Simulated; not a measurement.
## V_O-H (+1) in a 24-atom cell of LuVO4 (I4_1/amd)

Wanted: the geometry of V_O-H at charge +1 in LuVO4 (I4_1/amd), and the states that it brings. We take a cell of 24 host atoms with 1 O taken out and 1 H put in.

Method: plane-wave PAW DFT, r2SCAN; relaxation and single points of a defect supercell at fixed charge in a uniform background.

## (1) Starting point

The cell holds 24 atoms: 4 Lu, 4 V, 15 O and 1 H. Its edges and angles: a = 7.015 Å, b = 7.015 Å, c = 6.215 Å, α = 90.0°, β = 90.0°, γ = 90.0°. It derives from LuVO4 (space group I4_1/amd). Nearest the centre at fractional (0.813, 0.500, 0.575): H24 at 0.00 Å, V7 at 1.70 Å, Lu4 at 2.25 Å, Lu1 at 2.41 Å, O9 at 2.62 Å, O21 at 2.64 Å, O22 at 2.86 Å, O16 at 2.86 Å. The cell carries charge +1.

Known beforehand: the electronic dielectric constant, (4.18, 4.18, 5.02), and the static one, (10.08, 10.08, 17.57), computed on the host (DFPT, PBEsol, on the r2SCAN cell), and a cell off the functional's own equilibrium shifts the ionic part.

The cell's shortest repeat is 6.2 Å.

## (2) Geometry, r2SCAN

Random displacements of about 0.05 Å break the site symmetry at the start, so that the relaxation can reach a distorted minimum if there is one. Forces are taken at one point at (¼, ¼, ¼). The cell holds 1 electron fewer than the neutral one, with a uniform background that keeps it neutral on the whole.

The input, qp1.relax/input.yaml:

```yaml
crystal:
  lattice:
    - [7.01514577, 0.0, 0.0]
    - [0.0, 7.01514577, 0.0]
    - [0.0, 0.0, 6.21476137]
  atoms:
    - { symbol: Lu, position: [0.0, 0.5, 0.25] }
    - { symbol: Lu, position: [0.5, 0.0, 0.75] }
    - { symbol: Lu, position: [0.0, 0.0, 0.0] }
    - { symbol: Lu, position: [0.5, 0.5, 0.5] }
    - { symbol: V, position: [0.0, 0.0, 0.5] }
    - { symbol: V, position: [0.5, 0.5, 0.0] }
    - { symbol: V, position: [0.0, 0.5, 0.75] }
    - { symbol: V, position: [0.5, 0.0, 0.25] }
    - { symbol: O, position: [0.1868775, 0.5, 0.57466726] }
    - { symbol: O, position: [0.6868775, 0.0, 0.07466726] }
    - { symbol: O, position: [0.0, 0.8131225, 0.32466726] }
    - { symbol: O, position: [0.5, 0.3131225, 0.82466726] }
    - { symbol: O, position: [0.0, 0.1868775, 0.32466726] }
    - { symbol: O, position: [0.5, 0.6868775, 0.82466726] }
    - { symbol: O, position: [0.3131225, 0.0, 0.07466726] }
    - { symbol: O, position: [0.8131225, 0.5, 0.57466726] }
    - { symbol: O, position: [0.0, 0.6868775, 0.92533274] }
    - { symbol: O, position: [0.5, 0.1868775, 0.42533274] }
    - { symbol: O, position: [0.3131225, 0.5, 0.17533274] }
    - { symbol: O, position: [0.8131225, 0.0, 0.67533274] }
    - { symbol: O, position: [0.1868775, 0.0, 0.67533274] }
    - { symbol: O, position: [0.6868775, 0.5, 0.17533274] }
    - { symbol: O, position: [0.0, 0.3131225, 0.92533274] }
    - { symbol: O, position: [0.5, 0.8131225, 0.42533274] }
  supercell: [1, 1, 1]
  defects:
    - { vacancy: 15 }
    - { interstitial: { symbol: H, position: [0.813279, 0.5, 0.573993] } }
total_charge: 1
basis:
  ecutwfc: 500
  xc_grid: 2
hamiltonian:
  xc: r2scan
  pseudopotentials: { kind: paw, paw: { folder: soft_1 } }
kpoints:
  mp_grid: { grid: [1, 1, 1], shift: [0.25, 0.25, 0.25] }
scf:
  occupations: { method: fixed }
  max_iter: 100
output:
  forces: true
  charged_corrections:
    epsilon: [4.18, 4.18, 5.02]
    static_epsilon: [10.08, 10.08, 17.57]
    defect_position: [0.813122, 0.5, 0.574667]
relax:
  f_tol: 0.02
  max_steps: 80
  random_displacement: { amplitude: 0.05, seed: 408 }
checkpoint:
  write: "../qp1.relax.run"
  compress: false
  write_wavefunctions: true
  write_every: 100000
```

The run is started by

```sh
$ dft run input.yaml --threads 8 --pin off --max-ram 15073MiB --backend cpu --events-out ev --progress --plain --runs-dir out
```

Numbers of over 12 decimals in the logs are rounded to 6 here.

The program printed:

```text
[... repeated set-up lines and file paths are left out, and long positions are rounded to six places ...]
Engine: dft, aarch64-unknown-linux-gnu
Pseudopotentials: kind: paw
Pseudopotential: Lu, paw, valence charge 25, recommended cutoff 500 eV (meta_gga), soft_1/Lu.paw
Pseudopotential: V, paw, valence charge 13, recommended cutoff 500 eV (meta_gga), soft_1/V.paw
Pseudopotential: O, paw, valence charge 6, recommended cutoff 500 eV (meta_gga), soft_1/O.paw
Pseudopotential: H, paw, valence charge 1, recommended cutoff 500 eV (meta_gga), soft_1/H.paw
Functional definition: r2SCAN
  parameter k0 = 0.174
  parameter k1 = 0.065
  parameter a1 = 4.9479
  exchange = r2scan_x(k0 = k0, k1 = k1, a1 = a1)
  correlation = r2scan_c
Crystal: 24 atoms, lattice volume = 305.843 Å³
Basis set: ecut = 500 eV, 7771 PW (Γ), exchange–correlation on 108×108×96 points (8 copies of the dense FFT grid, shifted against one another)
Bands: 146, of which v1, the nominal top of the filled ones, is band 121 counted from 1 (120 counted from 0)
Symmetry: 1 space group operations
k-points: 1
Non-local potential: Lu, projectors of the file, l = 0: 3, l = 1: 2, l = 2: 2, l = 3: 3
Non-local potential: V, projectors of the file, l = 0: 3, l = 1: 2, l = 2: 3, l = 3: 1
Non-local potential: O, projectors of the file, l = 0: 2, l = 1: 2, l = 2: 1
Non-local potential: H, projectors of the file, l = 0: 2, l = 1: 1
PAW form: soft (Blöchl's): semilocal exchange-correlation on the pseudo side does not see the compensation charge
PAW frozen core: Lu, regenerated for the run's functional (the file was generated under x = pbe(κ = 0.804, μ = 0.219515), c = pbe(β = 0.066725))
PAW frozen core: V, regenerated for the run's functional (the file was generated under x = pbe(κ = 0.804, μ = 0.219515), c = pbe(β = 0.066725))
PAW frozen core: O, regenerated for the run's functional (the file was generated under x = pbe(κ = 0.804, μ = 0.219515), c = pbe(β = 0.066725))
PAW one-centre angular grid: Lu, 974 points (default); XC on 160 Gauss nodes
PAW one-centre angular grid: V, 590 points (default); XC on 160 Gauss nodes
PAW one-centre angular grid: O, 302 points (default); XC on 160 Gauss nodes
PAW one-centre angular grid: H, 302 points (default); XC on 160 Gauss nodes
Initial density: superposition of atomic densities (chi_scale 0.1, normalization cell, long waves kept (reshape's long-wave potential 0.15 eV rms))
Initial wavefunctions: pseudopotential atomic-orbital guess
Functional: x = r2scan, c = r2scan; τ floored in thin density (d = 2e-4 eV/Å³)
SCF iter   1: F=—  HF=-79248.376321 eV  |F-HF|=—  |Δ(HF+E_count)|=         —  Δρ=1.11e-1  dr2=4.58e1  dr2_τ=2.62e0  ethr=3.10e-3  ⟨swp⟩=5.0  Hψ=443  notcnv=0  defer=22
preconditioner: auto → Resta (q_TF=auto, 2.624 Å⁻¹)  ε∞=5.0  [insulator: Δε(μ)=2.759 eV  Ē_g=15.169 eV  n_scr=84 (ndim 8)  ℏωp=30.2 eV  f_vac=0.004  ε∞_Penn≈5.0]
SCF iter   2: F=—  HF=-79237.593951 eV  |F-HF|=—  |Δ(HF+E_count)|=    1.08e1  Δρ=5.48e-2  dr2=1.08e1  dr2_τ=8.26e-1  ethr=3.10e-3  ⟨swp⟩=4.0  Hψ=437  notcnv=0  defer=22
SCF iter   3: F=—  HF=-79235.333087 eV  |F-HF|=—  |Δ(HF+E_count)|=    2.26e0  Δρ=4.31e-2  dr2=7.88e0  dr2_τ=2.56e-1  ethr=3.10e-3  ⟨swp⟩=3.0  Hψ=279  notcnv=0  defer=23
SCF iter   4: F=—  HF=-79233.758567 eV  |F-HF|=—  |Δ(HF+E_count)|=    1.57e0  Δρ=1.63e-2  dr2=8.30e-1  dr2_τ=7.10e-2  ethr=3.10e-3  ⟨swp⟩=4.0  Hψ=257  notcnv=0  defer=23
SCF iter   5: F=—  HF=-79233.885765 eV  |F-HF|=—  |Δ(HF+E_count)|=   1.27e-1  Δρ=1.26e-2  dr2=4.25e-1  dr2_τ=2.75e-2  ethr=3.43e-4  ⟨swp⟩=4.0  Hψ=286  notcnv=0  defer=23
SCF iter   6: F=—  HF=-79233.979117 eV  |F-HF|=—  |Δ(HF+E_count)|=   9.34e-2  Δρ=8.03e-3  dr2=2.40e-1  dr2_τ=1.50e-2  ethr=1.75e-4  ⟨swp⟩=3.0  Hψ=244  notcnv=0  defer=23
SCF iter   7: F=—  HF=-79233.947147 eV  |F-HF|=—  |Δ(HF+E_count)|=   3.20e-2  Δρ=3.80e-3  dr2=5.29e-2  dr2_τ=4.25e-3  ethr=9.91e-5  ⟨swp⟩=4.0  Hψ=250  notcnv=0  defer=23
SCF iter   8: F=—  HF=-79233.938143 eV  |F-HF|=—  |Δ(HF+E_count)|=   9.00e-3  Δρ=9.95e-4  dr2=3.56e-3  dr2_τ=1.69e-4  ethr=2.19e-5  ⟨swp⟩=3.0  Hψ=218  notcnv=0  defer=23
SCF iter   9: F=—  HF=-79233.942361 eV  |F-HF|=—  |Δ(HF+E_count)|=   4.22e-3  Δρ=8.38e-4  dr2=2.23e-3  dr2_τ=1.86e-4  ethr=1.47e-6  ⟨swp⟩=2.0  Hψ=269  notcnv=0  defer=23
SCF iter  10: F=—  HF=-79233.942195 eV  |F-HF|=—  |Δ(HF+E_count)|=   1.66e-4  Δρ=5.38e-4  dr2=1.01e-3  dr2_τ=7.55e-5  ethr=9.21e-7  ⟨swp⟩=2.0  Hψ=276  notcnv=0  defer=23
SCF iter  11: F=—  HF=-79233.942201 eV  |F-HF|=—  |Δ(HF+E_count)|=   6.48e-6  Δρ=2.54e-4  dr2=2.03e-4  dr2_τ=1.98e-5  ethr=4.19e-7  ⟨swp⟩=2.0  Hψ=242  notcnv=0  defer=23
SCF iter  12: F=—  HF=-79233.942182 eV  |F-HF|=—  |Δ(HF+E_count)|=   1.94e-5  Δρ=7.53e-5  dr2=1.73e-5  dr2_τ=1.19e-6  ethr=8.38e-8  ⟨swp⟩=2.0  Hψ=205  notcnv=0  defer=23
SCF iter  13: F=-79233.942183 eV  HF=-79233.942189 eV  |F-HF|=5.12e-6  |Δ(HF+E_count)|=   6.83e-6  Δρ=4.84e-5  dr2=6.57e-6  dr2_τ=6.00e-7  ethr=4.13e-9  ⟨swp⟩=5.0  Hψ=634  notcnv=0
SCF 1 converged in 13 iterations: F = -79233.942183 eV  dr2 = 6.57e-6
  greatest PAW one-centre occupation: 1.000 electrons in one spin orbital (limit 2), on the V atom at site 7 (counted from 0), in its partial waves of l = 0
relax step   1: F+E_penalty+E_count = -79233.94218348 eV  Δ(F+E_penalty+E_count) = +0.000e0 eV  max|allowed force component| = 2.754e0 eV/Å  Δτ_max = 0.0000 Å  (13 SCF iters, dr2 threshold 1.00e-5 eV, accepted)
[... the SCF cycles and remarks between the steps are left out from here to the last step ...]
relax step   2: F+E_penalty+E_count = -79234.39298344 eV  Δ(F+E_penalty+E_count) = -4.508e-1 eV  max|allowed force component| = 1.335e0 eV/Å  Δτ_max = 0.1427 Å  (9 SCF iters, dr2 threshold 1.00e-4 eV, accepted)
relax step   3: F+E_penalty+E_count = -79234.52425530 eV  Δ(F+E_penalty+E_count) = -1.313e-1 eV  max|allowed force component| = 4.756e-1 eV/Å  Δτ_max = 0.0482 Å  (8 SCF iters, dr2 threshold 1.00e-4 eV, accepted)
relax step   4: F+E_penalty+E_count = -79234.53530476 eV  Δ(F+E_penalty+E_count) = -1.105e-2 eV  max|allowed force component| = 2.262e-1 eV/Å  Δτ_max = 0.2000 Å  (9 SCF iters, dr2 threshold 2.87e-5 eV, accepted)
relax step   5: F+E_penalty+E_count = -79234.56899359 eV  Δ(F+E_penalty+E_count) = -3.369e-2 eV  max|allowed force component| = 5.700e-2 eV/Å  Δτ_max = 0.1639 Å  (9 SCF iters, dr2 threshold 6.50e-6 eV, accepted)
relax step   6: F+E_penalty+E_count = -79234.57038062 eV  Δ(F+E_penalty+E_count) = -1.387e-3 eV  max|allowed force component| = 2.038e-2 eV/Å  Δτ_max = 0.0196 Å  (9 SCF iters, accepted)
relax step   7: F+E_penalty+E_count = -79234.57069482 eV  Δ(F+E_penalty+E_count) = -3.142e-4 eV  max|allowed force component| = 2.157e-2 eV/Å  Δτ_max = 0.0108 Å  (9 SCF iters, accepted)
SCF iter   1: F=—  HF=-79234.569844 eV  |F-HF|=—  |Δ(HF+E_count)|=         —  Δρ=5.66e-4  dr2=9.04e-4  dr2_τ=4.49e-3  ethr=4.87e-7  ⟨swp⟩=5.0  Hψ=340  notcnv=0  defer=23
SCF iter   2: F=—  HF=-79234.570496 eV  |F-HF|=—  |Δ(HF+E_count)|=   6.52e-4  Δρ=2.51e-4  dr2=1.31e-4  dr2_τ=1.45e-5  ethr=3.73e-7  ⟨swp⟩=2.0  Hψ=283  notcnv=0  defer=23
SCF iter   3: F=—  HF=-79234.570496 eV  |F-HF|=—  |Δ(HF+E_count)|=   3.46e-7  Δρ=1.48e-4  dr2=5.50e-5  dr2_τ=5.71e-6  ethr=5.41e-8  ⟨swp⟩=2.0  Hψ=243  notcnv=0  defer=18
SCF iter   4: F=—  HF=-79234.570873 eV  |F-HF|=—  |Δ(HF+E_count)|=   3.77e-4  Δρ=9.77e-5  dr2=1.83e-5  dr2_τ=1.55e-6  ethr=2.27e-8  ⟨swp⟩=2.0  Hψ=233  notcnv=0  defer=16
SCF iter   5: F=—  HF=-79234.570876 eV  |F-HF|=—  |Δ(HF+E_count)|=   2.98e-6  Δρ=7.01e-5  dr2=1.20e-5  dr2_τ=1.16e-6  ethr=7.58e-9  ⟨swp⟩=2.0  Hψ=244  notcnv=0  defer=16
SCF iter   6: F=—  HF=-79234.570875 eV  |F-HF|=—  |Δ(HF+E_count)|=   1.48e-6  Δρ=1.11e-5  dr2=3.66e-7  dr2_τ=2.24e-8  ethr=4.96e-9  ⟨swp⟩=2.0  Hψ=218  notcnv=0  defer=16
SCF iter   7: F=—  HF=-79234.570875 eV  |F-HF|=—  |Δ(HF+E_count)|=   1.73e-8  Δρ=6.36e-6  dr2=1.07e-7  dr2_τ=6.66e-9  ethr=4.13e-11  ⟨swp⟩=6.0  Hψ=640  notcnv=0
SCF iter   8: F=—  HF=-79234.570875 eV  |F-HF|=—  |Δ(HF+E_count)|=   4.48e-8  Δρ=7.38e-6  dr2=1.88e-7  dr2_τ=1.11e-8  ethr=4.13e-11  ⟨swp⟩=5.0  Hψ=608  notcnv=0
SCF iter   9: F=-79234.570875 eV  HF=-79234.570875 eV  |F-HF|=9.02e-10  |Δ(HF+E_count)|=   2.20e-8  Δρ=1.62e-6  dr2=7.14e-9  dr2_τ=7.41e-10  ethr=4.13e-11  ⟨swp⟩=3.0  Hψ=587  notcnv=0
SCF 8 converged in 9 iterations: F = -79234.570875 eV  dr2 = 7.14e-9
relax step   8: F+E_penalty+E_count = -79234.57087502 eV  Δ(F+E_penalty+E_count) = -1.802e-4 eV  max|allowed force component| = 1.062e-2 eV/Å  Δτ_max = 0.0032 Å  (9 SCF iters, accepted)
NSCF: frozen V_eff on 1 k-points
the band table was solved once a step of the walk had ended and its energy, with any forces and stress, was formed, with the checks that follow a solve (667 applications of the Hamiltonian). They found nothing against the state; [...]
iter 1 solved again at ethr=2.97e-12 eV; its pass at ethr=3.10e-3 eV (dr2=7.18e-9 eV) is discarded
SCF iter   1: F=—  HF=-79234.570875 eV  |F-HF|=—  |Δ(HF+E_count)|=         —  Δρ=1.62e-6  dr2=7.14e-9  dr2_τ=7.42e-10  ethr=2.97e-12  ⟨swp⟩=3.0  Hψ=545  notcnv=0
SCF iter   2: F=-79234.570875 eV  HF=-79234.570875 eV  |F-HF|=4.66e-10  |Δ(HF+E_count)|=   1.43e-9  Δρ=1.00e-6  dr2=3.09e-9  dr2_τ=2.18e-10  ethr=2.95e-12  ⟨swp⟩=4.0  Hψ=511  notcnv=0
SCF 9 converged in 2 iterations: F = -79234.570875 eV  dr2 = 3.09e-9
NSCF: frozen V_eff on 1 k-points
the band table was solved once a step of the walk had ended and its energy, with any forces and stress, was formed, with the checks that follow a solve (528 applications of the Hamiltonian). They found nothing against the state; [...]
SCF converged after 2 iterations
Free energy (F): -79234.570875 eV
Harris-Foulkes:  -79234.570875 eV  (|F-HF|=4.66e-10)
Internal energy: -79234.570875 eV  (E = F + TS)
E sigma→0 (E₀):  -79234.570875 eV
Fermi energy:    7.320280 eV
--- Per-component energies (eV) ---
  E_band       = -1525.657788
  E_kinetic    = 5395.902046
  E_local      = -40953.170588  (includes V_loc(G=0)·N_el)
  E_nonlocal   = 3774.308916
  E_hartree    = 16879.385099
  E_xc         = -2336.980486
  E_vxc        = -3334.493637  (∫ρ·V_xc dr)
  E_paw        = -36701.865661  (= ΣΔE_a)
  E_vpaw       = -377.009507  (= ΣTr[D̂ρ^β])
  E_aug_tail   = 0.006701  (compensation charges beyond the density's cutoff)
  E_vtau       = 210.027795  (kinetic-family band-sum trace: ∫τ·v_τ [+ j·A + Jᵃ·Aᵃ] dr)
  E_ewald      = -25293.307084
  E_core_change = 1.150182  (= ΣΔE_core)
  E_smearing   = -0.000000  (= −TS)
  E_closure    = 0.000000  (closes the sum)
  E_deformation_potential = 17.514983  (in the stress; not in F)
  Σ components = -79234.570875   (vs F -79234.570875, Δ=0.00e0)
--- Forces (eV/Å), atoms counted from 1 ---
  atom   1  Lu    -0.00465721    -0.00049746    -0.00555128
  atom   2  Lu    -0.00249113     0.00007536    -0.00122901
  atom   3  Lu    -0.00149814    -0.00447568     0.00133289
  atom   4  Lu     0.00799114     0.00496590    -0.00183815
  atom   5  V     -0.00210888     0.00483270     0.00175005
  atom   6  V      0.00713840     0.01064201     0.00073098
  atom   7  V     -0.00199451    -0.00366568     0.00848156
  atom   8  V     -0.00487028    -0.00435225    -0.00112182
  atom   9  O      0.00411807     0.00547531     0.00103436
  atom  10  O     -0.00037558     0.00324606     0.00438659
  atom  11  O      0.00345934     0.00014481    -0.00296058
  atom  12  O     -0.00427019    -0.00170566    -0.00393473
  atom  13  O      0.00358218    -0.00384854     0.00447615
  atom  14  O     -0.00443815    -0.00542951     0.00358668
  atom  15  O     -0.00001654     0.00255972    -0.00317457
  atom  16  O      0.00262887    -0.00024911    -0.00076573
  atom  17  O      0.00094273     0.00021839     0.00381016
  atom  18  O      0.00325251    -0.00218790    -0.00485762
  atom  19  O      0.00138385    -0.00085752     0.00268678
  atom  20  O     -0.00091346    -0.00115135    -0.00673045
  atom  21  O     -0.00480371    -0.00370670     0.00206205
  atom  22  O      0.00156307    -0.00036699     0.00169591
  atom  23  O      0.00192322     0.00010569    -0.00270122
  atom  24  H     -0.00451238     0.00043859    -0.00141013
  max |Σ_I F_I| component: 1.03e-3 eV/Å
--- Charged-cell corrections in eV (Makov–Payne, q = +1.000 e, ε = [10.080, 10.080, 17.570]) ---
  F (periodic)     = -79234.570875  (uncorrected; the corrections below are reported, never added to it)
  E_corr1          = +0.236118  (monopole, q²α_M/2ε̄L, of the cell on which ε is isotropic)
  F Makov-Payne    = -79234.334757  (F + E_corr1; no measured alignment; for a localised charge, not one spread in a band: unchecked)
  no potential alignment in this run, which stands beside a crystal: run the host's input off dft write-host-input, and read the two finished runs by dft place-levels (neither reads a slab, a wire or a sheet, whose cell leaves a vacuum)
--- Band table (eV) ---
  k-point 0: bands = ["-59.2870", "-58.8154", "-58.5874", "-58.4712", [... 138 left out ...] "15.2877", "15.4852", "15.7577", "15.8368"]
--- Relaxed structure (8 steps of the walk, 8 accepted, 0 SCFs on fresh bases) ---
  F+E_penalty+E_count = -79234.57087502 eV   max|allowed force component| = 1.062e-2 eV/Å
  atoms:
    - { symbol: Lu, position: [0.006257, 0.500369, 0.237469] }
    - { symbol: Lu, position: [0.500332, 3.887425270758245e-5, 0.751370] }
    - { symbol: Lu, position: [-0.000254, -0.000342, 0.002183] }
    - { symbol: Lu, position: [0.488986, 0.499966, 0.499537] }
    - { symbol: V, position: [-0.000195, 0.000386, 0.500097] }
    - { symbol: V, position: [0.510041, 0.499893, 0.003144] }
    - { symbol: V, position: [0.000610, 0.499875, 0.750659] }
    - { symbol: V, position: [0.499550, 5.202919328054628e-5, 0.251690] }
    - { symbol: O, position: [0.177137, 0.500629, 0.569722] }
    - { symbol: O, position: [0.687253, 0.000396, 0.077600] }
    - { symbol: O, position: [-0.001564, 0.810650, 0.324531] }
    - { symbol: O, position: [0.511737, 0.317029, 0.822743] }
    - { symbol: O, position: [-0.001766, 0.191304, 0.326631] }
    - { symbol: O, position: [0.511827, 0.683710, 0.824731] }
    - { symbol: O, position: [0.313345, 0.000629, 0.073954] }
    - { symbol: O, position: [-0.002942, 0.684927, 0.918112] }
    - { symbol: O, position: [0.499212, 0.187671, 0.428075] }
    - { symbol: O, position: [0.316078, 0.499390, 0.169746] }
    - { symbol: O, position: [0.814573, -0.000746, 0.676238] }
    - { symbol: O, position: [0.185316, -0.000242, 0.676836] }
    - { symbol: O, position: [0.691163, 0.499749, 0.191975] }
    - { symbol: O, position: [-0.003420, 0.315170, 0.917965] }
    - { symbol: O, position: [0.498463, 0.811597, 0.426445] }
    - { symbol: H, position: [0.816123, 0.501517, 0.579723] }
```

Elapsed: 27 s, on 8 threads of Arm Neoverse V1, shared host; peak memory 0.81 GiB.

Step by step:

```
step  energy less that of the first step (eV)  largest force component (eV/Å)
   1                                   0.0000                          2.7539
   2                                  -0.4508                          1.3349
   3                                  -0.5821                          0.4756
   4                                  -0.5931                          0.2262
   5                                  -0.6268                          0.0570
   6                                  -0.6282                          0.0204
   7                                  -0.6285                          0.0216
   8                                  -0.6287                          0.0106
```

The atoms that moved most (Å, from the sites as typed, ahead of the random displacement, the mean shift of all atoms taken out):

```
atom      dx      dy      dz  length
 O21   0.025  -0.003   0.103   0.106
 Lu1   0.039   0.002  -0.078   0.087
 Lu4  -0.082  -0.001  -0.003   0.083
 O12   0.077   0.026  -0.012   0.082
 O14   0.078  -0.023   0.000   0.081
  O9  -0.074   0.003  -0.031   0.080
  V6   0.065  -0.002   0.019   0.068
 O22  -0.029   0.013  -0.046   0.056
```

The relaxed structure:

```xyz
24
Lattice="7.0151 0.0000 0.0000 0.0000 7.0151 0.0000 0.0000 0.0000 6.2148" Properties=species:S:1:pos:R:3 pbc="T T T"
Lu    0.0439    3.5102    1.4758
Lu    3.5099    0.0003    4.6696
Lu   -0.0018   -0.0024    0.0136
Lu    3.4303    3.5073    3.1045
V    -0.0014    0.0027    3.1080
V     3.5780    3.5068    0.0195
V     0.0043    3.5067    4.6652
V     3.5044    0.0004    1.5642
O     1.2426    3.5120    3.5407
O     4.8212    0.0028    0.4823
O    -0.0110    5.6868    2.0169
O     3.5899    2.2240    5.1132
O    -0.0124    1.3420    2.0299
O     3.5905    4.7963    5.1255
O     2.1982    0.0044    0.4596
O    -0.0206    4.8049    5.7058
O     3.5020    1.3165    2.6604
O     2.2173    3.5033    1.0549
O     5.7144   -0.0052    4.2027
O     1.3000   -0.0017    4.2064
O     4.8486    3.5058    1.1931
O    -0.0240    2.2110    5.7049
O     3.4968    5.6935    2.6503
H     5.7252    3.5182    3.6028
```

The largest force component ends at 0.0106 eV/Å, within the tolerance of 0.02 eV/Å. The energy fell by 0.63 eV, counted from the randomly displaced start.

Neighbours of the ideal centre at the end:

```
atom  distance (Å)
 H24         0.039
  V7         1.711
 Lu4         2.321
 Lu1         2.495
 O21         2.528
  O9         2.554
 O22         2.809
 O16         2.811
```

Neighbours of the added atoms: H24: V7 1.67, Lu4 2.35, Lu1 2.51 Å.

[end of part 1 of 2]

[Logs are printed without paths, hosts, clocks, repeated set-up lines and the standing remarks that a program may print on its own settings, such as how far it seeks lower states.]

[Hosts, paths, dates, database ids (printed as entryN), source tags and the programs' standing remarks are cut or masked in the printed files.]

[A defect's name tells the site on which it was built; relaxed atoms can leave that site.]

[For some hosts the program warned that the k-mesh of the response run may be too coarse for force constants and the static dielectric constant; such warnings are not shown here.]
